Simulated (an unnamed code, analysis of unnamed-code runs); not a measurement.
# Preparing SrMgF4 (Cmc2_1) as a host crystal

Aim: the runs on the perfect crystal SrMgF4 (Cmc2_1) that a defect calculation needs first.

Program: the unnamed code. Level of theory: plane-wave PAW DFT, PBEsol; single point of the host's primitive cell on a dense mesh, in the first sound run; inputs show where later runs differ. Results are calculated unless marked as measured.

### Step 1. The starting structure

It takes space group Cmc2_1 (No. 36, orthorhombic). Conventional cell: a = 3.930 Å, b = 14.482 Å, c = 5.605 Å, α = 90.00°, β = 90.00°, γ = 90.00°. Nearest to Sr lie 9 F at 2.44 to 2.90 Å. Nearest to Mg lie 6 F at 1.95 to 2.03 Å. Nearest to F lie 1 Mg at 1.96 Å and 3 Sr at 2.48 to 2.90 Å. Nearest to F lie 2 Mg at 1.95 to 2.03 Å and 2 Sr at 2.73 Å. Nearest to F lie 1 Mg at 2.02 Å and 3 Sr at 2.44 to 2.50 Å. F has 2 Mg at 1.97 Å and 1 Sr at 2.58 Å nearest. Farther neighbours and most contacts between anions are not listed.

### Step 2. Primitive cell on a dense mesh

A dense mesh gives the host's converged energy, against which the supercell's sampling is tested.

File dense/input.yaml:

```yaml
crystal:
  lattice:
    - [1.9647705291, -7.240989046, 0.0]
    - [1.9647705291, 7.240989046, 0.0]
    - [0.0, 0.0, 5.6054436945]
  atoms:
    - { symbol: Sr, position: [0.3402192007, 0.6597807993, 0.0392822585] }
    - { symbol: Sr, position: [0.6597807993, 0.3402192007, 0.5392822585] }
    - { symbol: Mg, position: [0.9160135765, 0.0839864235, 0.5949253088] }
    - { symbol: Mg, position: [0.0839864235, 0.9160135765, 0.0949253088] }
    - { symbol: F, position: [0.838616425, 0.161383575, 0.308168208] }
    - { symbol: F, position: [0.161383575, 0.838616425, 0.808168208] }
    - { symbol: F, position: [0.0352468998, 0.9647531002, 0.4336431192] }
    - { symbol: F, position: [0.9647531002, 0.0352468998, 0.9336431192] }
    - { symbol: F, position: [0.797865472, 0.202134528, 0.7872277822] }
    - { symbol: F, position: [0.202134528, 0.797865472, 0.2872277822] }
    - { symbol: F, position: [0.4141717477, 0.5858282523, 0.6197343232] }
    - { symbol: F, position: [0.5858282523, 0.4141717477, 0.1197343232] }
basis:
  ecutwfc: 420
  xc_grid: 2
hamiltonian:
  xc: pbesol
kpoints:
  mp_grid: { grid: [7, 7, 5] }
scf:
  occupations: { method: fermi_dirac, width: 0.01 }
  max_iter: 80
```

Launch:

```bash
$ dft run input.yaml --threads 4 --pin off --max-ram 7536MiB --backend cpu --events-out ev --progress --plain --runs-dir out
```

Numbers of over 12 decimals in the logs are rounded to 6 here.

Log:

```text
Engine: dft, x86_64-unknown-linux-gnu
Pseudopotentials: kind: paw
Pseudopotential: Sr, paw, valence charge 10, recommended cutoff 420 eV (normal), Sr.paw
Pseudopotential: Mg, paw, valence charge 10, recommended cutoff 420 eV (normal), Mg.paw
Pseudopotential: F, paw, valence charge 7, recommended cutoff 420 eV (normal), F.paw
Functional definition: PBEsol
  exchange = pbesol_x
  correlation = pbesol_c
Crystal: 12 atoms, lattice volume = 159.496 Å³
Basis set: ecut = 420 eV, 3149 PW (Γ), exchange–correlation on 108×108×80 points (8 copies of the dense FFT grid, shifted against one another)
Bands: 60, of which v1, the nominal top of the filled ones, is band 48 counted from 1 (47 counted from 0)
Symmetry: 4 space group operations
Space group: Cmc21 (ITA 36), of the structure as read, at distance tolerance 5.4e-5 Å
k-points: 48 of 245 (time reversal used)
Non-local potential: Sr, projectors of the file, l = 0: 3, l = 1: 2, l = 2: 2
Non-local potential: Mg, projectors of the file, l = 0: 3, l = 1: 2, l = 2: 1
Non-local potential: F, projectors of the file, l = 0: 2, l = 1: 2, l = 2: 1
PAW form: soft (Blöchl's): semilocal exchange-correlation on the pseudo side does not see the compensation charge
PAW frozen core: Sr, regenerated for the run's functional, and the local potential with it (the file was generated under x = pbe(κ = 0.804, μ = 0.219515), c = pbe(β = 0.066725))
PAW frozen core: Mg, regenerated for the run's functional, and the local potential with it (the file was generated under x = pbe(κ = 0.804, μ = 0.219515), c = pbe(β = 0.066725))
PAW frozen core: F, regenerated for the run's functional, and the local potential with it (the file was generated under x = pbe(κ = 0.804, μ = 0.219515), c = pbe(β = 0.066725))
PAW one-centre angular grid: Sr, 110 points (default); XC on 64 Gauss nodes
PAW one-centre angular grid: Mg, 110 points (default); XC on 64 Gauss nodes
PAW one-centre angular grid: F, 110 points (default); XC on 64 Gauss nodes
Initial density: superposition of atomic densities (neutral atoms: chi_scale 0, normalization atom), corrected by the library's trained network
Initial wavefunctions: pseudopotential atomic-orbital guess
Functional: x = pbesol(κ = 0.804, μ = 0.123457), c = pbesol(β = 0.046)
SCF iter   1: F=—  HF=-17234.398059 eV  |F-HF|=—  |Δ(HF+E_count)|=         —  Δρ=1.32e-2  dr2=1.64e-1  ethr=1.77e-3  ⟨swp⟩=8.1  Hψ=13884  notcnv=0  defer=31
preconditioner: auto → Resta (q_TF=auto, 2.507 Å⁻¹)  ε∞=3.2  [insulator: Δε(μ)=6.636 eV  Ē_g=17.105 eV  σ=0.010 eV  W_gap=1.00  n_scr=44 (ndim 8)  ℏωp=25.6 eV  f_vac=0.106  D(μ)=0.00/eV (n_scr^D=0)  ε∞_Penn≈3.2]
SCF iter   2: F=—  HF=-17234.350434 eV  |F-HF|=—  |Δ(HF+E_count)|=   4.76e-2  Δρ=1.71e-3  dr2=2.38e-3  ethr=1.71e-4  ⟨swp⟩=2.3  Hψ=5257  notcnv=0  defer=277
SCF iter   3: F=—  HF=-17234.350510 eV  |F-HF|=—  |Δ(HF+E_count)|=   7.61e-5  Δρ=8.51e-4  dr2=8.58e-4  ethr=2.48e-6  ⟨swp⟩=2.4  Hψ=4936  notcnv=0  defer=133
automatic band count: iteration 3 solves 57 bands in place of 60: the levels show a gap, and the empty bands left out lie too high to hold charge; the band table lists the bands solved (type scf.n_extra_bands for more)
SCF iter   4: F=—  HF=-17234.350681 eV  |F-HF|=—  |Δ(HF+E_count)|=   1.71e-4  Δρ=3.82e-4  dr2=1.16e-4  ethr=8.93e-7  ⟨swp⟩=2.1  Hψ=4111  notcnv=0  defer=133
SCF iter   5: F=—  HF=-17234.350594 eV  |F-HF|=—  |Δ(HF+E_count)|=   8.69e-5  Δρ=8.83e-5  dr2=7.94e-6  ethr=1.21e-7  ⟨swp⟩=2.0  Hψ=4427  notcnv=0  defer=133
SCF iter   6: F=—  HF=-17234.350597 eV  |F-HF|=—  |Δ(HF+E_count)|=   3.32e-6  Δρ=2.73e-5  dr2=9.69e-7  ethr=8.27e-9  ⟨swp⟩=2.0  Hψ=4389  notcnv=0  defer=133
SCF iter   7: F=-17234.350598 eV  HF=-17234.350598 eV  |F-HF|=6.44e-8  |Δ(HF+E_count)|=   5.21e-7  Δρ=1.04e-5  dr2=1.25e-7  ethr=1.66e-10  ⟨swp⟩=3.0  Hψ=7152  notcnv=0
SCF 1 converged in 7 iterations: F = -17234.350598 eV  dr2 = 1.25e-7
  greatest PAW one-centre occupation: 1.000 electrons in one spin orbital (limit 2), on the Mg atom at site 3 (counted from 0), in its partial waves of l = 0
SCF converged after 7 iterations
Free energy (F): -17234.350598 eV
Harris-Foulkes:  -17234.350598 eV  (|F-HF|=6.44e-8)
Internal energy: -17234.350598 eV  (E = F + TS)
E sigma→0 (E₀):  -17234.350598 eV
Fermi energy:    6.386637 eV
--- Per-component energies (eV) ---
  E_band       = -1079.916537
  E_kinetic    = 2303.438681
  E_local      = -9210.951049  (includes V_loc(G=0)·N_el)
  E_nonlocal   = 1188.766523
  E_hartree    = 3259.552446
  E_xc         = -1036.182858
  E_vxc        = -1217.228848  (∫ρ·V_xc dr)
  E_paw        = -7401.094200  (= ΣΔE_a)
  E_vpaw       = -663.043241  (= ΣTr[D̂ρ^β])
  E_aug_tail   = 0.016267  (compensation charges beyond the density's cutoff)
  E_ewald      = -6338.622368
  E_core_change = 0.725960  (= ΣΔE_core)
  E_smearing   = -0.000000  (= −TS)
  E_closure    = -0.000000  (closes the sum)
  Σ components = -17234.350598   (vs F -17234.350598, Δ=0.00e0)
```

The job ended after 15 s (4 threads of Intel Xeon Platinum 8259CL at 2.50GHz (Skylake/Cascade Lake), shared host; peak memory 0.81 GiB).

### Step 3. Self-consistent run

This step: plane-wave PAW DFT, PBEsol; single point of the defect-free supercell, a test of its k-points (unnamed code).

System of this step: SrMgF4 (Cmc2_1). The structure is orthorhombic, space group Cmc2_1 (No. 36). Conventional cell: a = 3.930 Å, b = 14.482 Å, c = 5.605 Å, α = 90.00°, β = 90.00°, γ = 90.00°. Nearest to Sr lie 9 F at 2.44 to 2.90 Å. Mg has 6 F at 1.95 to 2.03 Å nearest. Nearest to F lie 1 Mg at 1.96 Å and 3 Sr at 2.48 to 2.90 Å. Nearest to F lie 2 Mg at 1.95 to 2.03 Å and 2 Sr at 2.73 Å. F has 1 Mg at 2.02 Å and 3 Sr at 2.44 to 2.50 Å nearest. Nearest to F lie 2 Mg at 1.97 Å and 1 Sr at 2.58 Å. Farther neighbours and most contacts between anions are not listed.

File pristine.sampling/input.yaml:

```yaml
crystal:
  lattice:
    - [7.8590821163, 0.0, 0.0]
    - [0.0, 0.0, -5.6054436945]
    - [-1.9647705291, 7.240989046, 0.0]
  atoms:
    - { symbol: Sr, position: [0.3298903996, 0.9607177415, 0.3195615986] }
    - { symbol: Sr, position: [0.1701096004, 0.4607177415, 0.6804384014] }
    - { symbol: Mg, position: [0.0419932118, 0.4050746912, 0.1679728471] }
    - { symbol: Mg, position: [0.4580067882, 0.9050746912, 0.8320271529] }
    - { symbol: F, position: [0.0806917875, 0.691831792, 0.32276715] }
    - { symbol: F, position: [0.4193082125, 0.191831792, 0.67723285] }
    - { symbol: F, position: [0.4823765501, 0.5663568808, 0.9295062003] }
    - { symbol: F, position: [0.0176234499, 0.0663568808, 0.0704937997] }
    - { symbol: F, position: [0.101067264, 0.2127722178, 0.4042690559] }
    - { symbol: F, position: [0.398932736, 0.7127722178, 0.5957309441] }
    - { symbol: F, position: [0.2929141262, 0.3802656768, 0.1716565046] }
    - { symbol: F, position: [0.2070858738, 0.8802656768, 0.8283434954] }
    - { symbol: Sr, position: [0.8298903996, 0.9607177415, 0.3195615986] }
    - { symbol: Sr, position: [0.6701096004, 0.4607177415, 0.6804384014] }
    - { symbol: Mg, position: [0.5419932118, 0.4050746912, 0.1679728471] }
    - { symbol: Mg, position: [0.9580067882, 0.9050746912, 0.8320271529] }
    - { symbol: F, position: [0.5806917875, 0.691831792, 0.32276715] }
    - { symbol: F, position: [0.9193082125, 0.191831792, 0.67723285] }
    - { symbol: F, position: [0.9823765501, 0.5663568808, 0.9295062003] }
    - { symbol: F, position: [0.5176234499, 0.0663568808, 0.0704937997] }
    - { symbol: F, position: [0.601067264, 0.2127722178, 0.4042690559] }
    - { symbol: F, position: [0.898932736, 0.7127722178, 0.5957309441] }
    - { symbol: F, position: [0.7929141262, 0.3802656768, 0.1716565046] }
    - { symbol: F, position: [0.7070858738, 0.8802656768, 0.8283434954] }
basis:
  ecutwfc: 420
  xc_grid: 2
hamiltonian:
  xc: pbesol
kpoints:
  mp_grid: { grid: [1, 1, 1] }
scf:
  occupations: { method: fermi_dirac, width: 0.01 }
  max_iter: 80
```

Log:

```text
[...]
Crystal: 24 atoms, lattice volume = 318.992 Å³
Basis set: ecut = 420 eV, 6245 PW (Γ), exchange–correlation on 108×80×108 points (8 copies of the dense FFT grid, shifted against one another)
Bands: 120, of which v1, the nominal top of the filled ones, is band 96 counted from 1 (95 counted from 0)
Symmetry: 4 space group operations
[...]
k-points: 1
[...]
SCF iter   1: F=—  HF=-34468.276081 eV  |F-HF|=—  |Δ(HF+E_count)|=         —  Δρ=1.25e-2  dr2=2.88e-1  ethr=1.77e-3  ⟨swp⟩=8.0  Hψ=593  notcnv=0  defer=2
[...]
SCF iter   7: F=-34468.196971 eV  HF=-34468.196971 eV  |F-HF|=6.87e-8  |Δ(HF+E_count)|=   1.10e-6  Δρ=7.78e-6  dr2=1.17e-7  ethr=1.66e-10  ⟨swp⟩=3.0  Hψ=290  notcnv=0
SCF 1 converged in 7 iterations: F = -34468.196971 eV  dr2 = 1.17e-7
[...]
SCF converged after 7 iterations
Free energy (F): -34468.196971 eV
[...]
Internal energy: -34468.196971 eV  (E = F + TS)
E sigma→0 (E₀):  -34468.196971 eV
Fermi energy:    6.392964 eV
[...]
```

Elapsed: 1 s, on 4 threads; peak memory 0.55 GiB; 3 s of CPU time.

Numbers from this step:

```
energy over dense mesh : 0.02101 eV/atom
```

### Step 4. Defect free supercell relaxed from its symmetric sites

This cell, the one that will hold the defects, is built from the relaxed host. Its coarser k-points can move the atoms a little, so it is relaxed from the symmetric sites, as the reference for the test of stability.

This step: plane-wave PAW DFT, PBEsol; relaxation of the defect-free supercell from its symmetric sites (unnamed code).

pristine.symmetric/input.yaml, as its differences from pristine.sampling/input.yaml of step 3:

```diff
@@ -40 +40,12 @@
   max_iter: 80
+output:
+  forces: true
+relax:
+  f_tol: 0.01
+  max_steps: 60
+  escape_saddle: false
+checkpoint:
+  write: "../pristine.symmetric.run"
+  compress: false
+  write_wavefunctions: false
+  write_every: 100000
```

Log:

```text
[... repeated set-up lines and file paths are left out, and long positions are rounded to six places ...]
[...]
Crystal: 24 atoms, lattice volume = 318.992 Å³
Basis set: ecut = 420 eV, 6245 PW (Γ), exchange–correlation on 108×80×108 points (8 copies of the dense FFT grid, shifted against one another)
Bands: 120, of which v1, the nominal top of the filled ones, is band 96 counted from 1 (95 counted from 0)
Symmetry: 4 space group operations
[...]
k-points: 1
[...]
SCF iter   1: F=—  HF=-34468.276081 eV  |F-HF|=—  |Δ(HF+E_count)|=         —  Δρ=1.25e-2  dr2=2.88e-1  ethr=1.77e-3  ⟨swp⟩=8.0  Hψ=593  notcnv=0  defer=2
[...]
SCF iter   6: F=-34468.196971 eV  HF=-34468.196970 eV  |F-HF|=8.43e-7  |Δ(HF+E_count)|=   3.44e-6  Δρ=2.23e-5  dr2=1.08e-6  ethr=1.30e-9  ⟨swp⟩=5.0  Hψ=451  notcnv=0
SCF 1 converged in 6 iterations: F = -34468.196971 eV  dr2 = 1.08e-6
[...]
relax step   1: F+E_penalty+E_count = -34468.19697096 eV  Δ(F+E_penalty+E_count) = +0.000e0 eV  max|allowed force component| = 1.427e-1 eV/Å  Δτ_max = 0.0000 Å  (6 SCF iters, dr2 threshold 2.50e-6 eV, accepted)
[... the SCF cycles and remarks between the steps are left out from here to the last step ...]
relax step   2: F+E_penalty+E_count = -34468.22727238 eV  Δ(F+E_penalty+E_count) = -3.030e-2 eV  max|allowed force component| = 1.164e-1 eV/Å  Δτ_max = 0.0477 Å  (7 SCF iters, dr2 threshold 1.27e-6 eV, accepted)
relax step   3: F+E_penalty+E_count = -34468.24003224 eV  Δ(F+E_penalty+E_count) = -1.276e-2 eV  max|allowed force component| = 5.963e-2 eV/Å  Δτ_max = 0.0134 Å  (6 SCF iters, dr2 threshold 8.46e-7 eV, accepted)
relax step   4: F+E_penalty+E_count = -34468.24458784 eV  Δ(F+E_penalty+E_count) = -4.556e-3 eV  max|allowed force component| = 2.416e-2 eV/Å  Δτ_max = 0.0153 Å  (6 SCF iters, dr2 threshold 9.34e-7 eV, accepted)
relax step   5: F+E_penalty+E_count = -34468.24512291 eV  Δ(F+E_penalty+E_count) = -5.351e-4 eV  max|allowed force component| = 1.592e-2 eV/Å  Δτ_max = 0.0050 Å  (6 SCF iters, accepted)
SCF iter   1: F=—  HF=-34468.245462 eV  |F-HF|=—  |Δ(HF+E_count)|=         —  Δρ=4.47e-4  dr2=5.26e-4  ethr=2.30e-6  ⟨swp⟩=4.0  Hψ=227  notcnv=0  defer=18
[...]
SCF iter   6: F=-34468.245200 eV  HF=-34468.245200 eV  |F-HF|=1.59e-9  |Δ(HF+E_count)|=   2.05e-8  Δρ=2.41e-6  dr2=1.51e-8  ethr=5.21e-11  ⟨swp⟩=4.0  Hψ=393  notcnv=0
SCF 6 converged in 6 iterations: F = -34468.245200 eV  dr2 = 1.51e-8
relax step   6: F+E_penalty+E_count = -34468.24520036 eV  Δ(F+E_penalty+E_count) = -7.746e-5 eV  max|allowed force component| = 6.678e-3 eV/Å  Δτ_max = 0.0045 Å  (6 SCF iters, accepted)
SCF converged after 6 iterations
Free energy (F): -34468.245200 eV
[...]
Internal energy: -34468.245200 eV  (E = F + TS)
E sigma→0 (E₀):  -34468.245200 eV
Fermi energy:    6.407431 eV
[...]
--- Forces (eV/Å), atoms counted from 1 ---
  atom   1  Sr    -0.00081838     0.00281608     0.00011082
  atom   2  Sr     0.00081838    -0.00281608     0.00011082
  atom   3  Mg     0.00042682    -0.00017198    -0.00135129
  atom   4  Mg    -0.00042682     0.00017198    -0.00135129
  atom   5  F      0.00051189     0.00136428     0.00668041
  atom   6  F     -0.00051189    -0.00136428     0.00668041
  atom   7  F      0.00055472     0.00357198     0.00021468
  atom   8  F     -0.00055472    -0.00357198     0.00021468
  atom   9  F      0.00186151     0.00618331    -0.00306631
  atom  10  F     -0.00186151    -0.00618331    -0.00306631
  atom  11  F     -0.00124503    -0.00146726    -0.00257155
  atom  12  F      0.00124503     0.00146726    -0.00257155
  atom  13  Sr    -0.00081838     0.00281608     0.00011082
  atom  14  Sr     0.00081838    -0.00281608     0.00011082
  atom  15  Mg     0.00042682    -0.00017198    -0.00135129
  atom  16  Mg    -0.00042682     0.00017198    -0.00135129
  atom  17  F      0.00051189     0.00136428     0.00668041
  atom  18  F     -0.00051189    -0.00136428     0.00668041
  atom  19  F      0.00055472     0.00357198     0.00021468
  atom  20  F     -0.00055472    -0.00357198     0.00021468
  atom  21  F      0.00186151     0.00618331    -0.00306631
  atom  22  F     -0.00186151    -0.00618331    -0.00306631
  atom  23  F     -0.00124503    -0.00146726    -0.00257155
  atom  24  F      0.00124503     0.00146726    -0.00257155
  max |Σ_I F_I| component: 6.70e-5 eV/Å
--- Relaxed structure (6 steps of the walk, 6 accepted, 0 SCFs on fresh bases) ---
  F+E_penalty+E_count = -34468.24520036 eV   max|allowed force component| = 6.678e-3 eV/Å
  atoms:
    - { symbol: Sr, position: [0.329625, 0.963025, 0.318945] }
    - { symbol: Sr, position: [0.170375, 0.463025, 0.681055] }
    - { symbol: Mg, position: [0.041056, 0.404075, 0.164259] }
    - { symbol: Mg, position: [0.458944, 0.904075, 0.835741] }
    - { symbol: F, position: [0.078328, 0.692347, 0.313654] }
    - { symbol: F, position: [0.421672, 0.192347, 0.686346] }
    - { symbol: F, position: [0.481248, 0.562791, 0.923828] }
    - { symbol: F, position: [0.018752, 0.062791, 0.076172] }
    - { symbol: F, position: [0.102257, 0.218469, 0.407333] }
    - { symbol: F, position: [0.397743, 0.718469, 0.592667] }
    - { symbol: F, position: [0.290631, 0.376312, 0.162708] }
    - { symbol: F, position: [0.209369, 0.876312, 0.837292] }
    - { symbol: Sr, position: [0.829625, 0.963025, 0.318945] }
    - { symbol: Sr, position: [0.670375, 0.463025, 0.681055] }
    - { symbol: Mg, position: [0.541056, 0.404075, 0.164259] }
    - { symbol: Mg, position: [0.958944, 0.904075, 0.835741] }
    - { symbol: F, position: [0.578328, 0.692347, 0.313654] }
    - { symbol: F, position: [0.921672, 0.192347, 0.686346] }
    - { symbol: F, position: [0.981248, 0.562791, 0.923828] }
    - { symbol: F, position: [0.518752, 0.062791, 0.076172] }
    - { symbol: F, position: [0.602257, 0.218469, 0.407333] }
    - { symbol: F, position: [0.897743, 0.718469, 0.592667] }
    - { symbol: F, position: [0.790631, 0.376312, 0.162708] }
    - { symbol: F, position: [0.709369, 0.876312, 0.837292] }
```

The job ended after 5.4 s (4 threads; peak memory 0.58 GiB).

Relaxation path:

```
step  energy less that of the first step (eV)  largest force component (eV/Å)
   1                                   0.0000                          0.1427
   2                                  -0.0303                          0.1164
   3                                  -0.0431                          0.0596
   4                                  -0.0476                          0.0242
   5                                  -0.0482                          0.0159
   6                                  -0.0482                          0.0067
```

Forces are held to the 4 operations that the run works with; a distortion that breaks them can't arise in this run.

The atoms that moved most (Å):

```
atom      dx      dy      dz  length
 F11   0.000  -0.065   0.022   0.068
 F23   0.000  -0.065   0.022   0.068
 F24   0.000   0.065   0.022   0.068
 F12   0.000   0.065   0.022   0.068
  F5  -0.001  -0.066  -0.003   0.066
 F17  -0.001  -0.066  -0.003   0.066
 F18   0.001   0.066  -0.003   0.066
  F6   0.001   0.066  -0.003   0.066
```

Final coordinates:

```xyz
24
Lattice="7.8591 0.0000 0.0000 0.0000 0.0000 -5.6054 -1.9648 7.2410 0.0000" Properties=species:S:1:pos:R:3 pbc="T T T"
Sr    1.9639    2.3095   -5.3982
Sr    0.0009    4.9315   -2.5955
Mg   -0.0001    1.1894   -2.2650
Mg    1.9648    6.0516   -5.0677
F    -0.0007    2.2712   -3.8809
F     1.9654    4.9698   -1.0782
F     1.9671    6.6894   -3.1547
F    -0.0023    0.5516   -0.3520
F     0.0033    2.9495   -1.2246
F     1.9614    4.2915   -4.0273
F     1.9644    1.1782   -2.1094
F     0.0004    6.0628   -4.9121
Sr    5.8934    2.3095   -5.3982
Sr    3.9304    4.9315   -2.5955
Mg    3.9295    1.1894   -2.2650
Mg    5.8944    6.0516   -5.0677
F     3.9289    2.2712   -3.8809
F     5.8950    4.9698   -1.0782
F     5.8966    6.6894   -3.1547
F     3.9273    0.5516   -0.3520
F     3.9329    2.9495   -1.2246
F     5.8910    4.2915   -4.0273
F     5.8939    1.1782   -2.1094
F     3.9299    6.0628   -4.9121
```

The relaxation ends 2.0 meV an atom lower, with a largest force component of 0.0067 eV/Å.

[end of part 1 of 2]

[Logs are printed without paths, hosts, clocks, repeated set-up lines and the standing remarks that a program may print on its own settings, such as how far it seeks lower states.]

[Hosts, paths, dates, database ids (printed as entryN), source tags and the programs' standing remarks are cut or masked in the printed files.]

[Runs of the host that timed out are not shown.]

[For some hosts the program warned that the k-mesh of the response run may be too coarse for force constants and the static dielectric constant; such warnings are not always shown.]
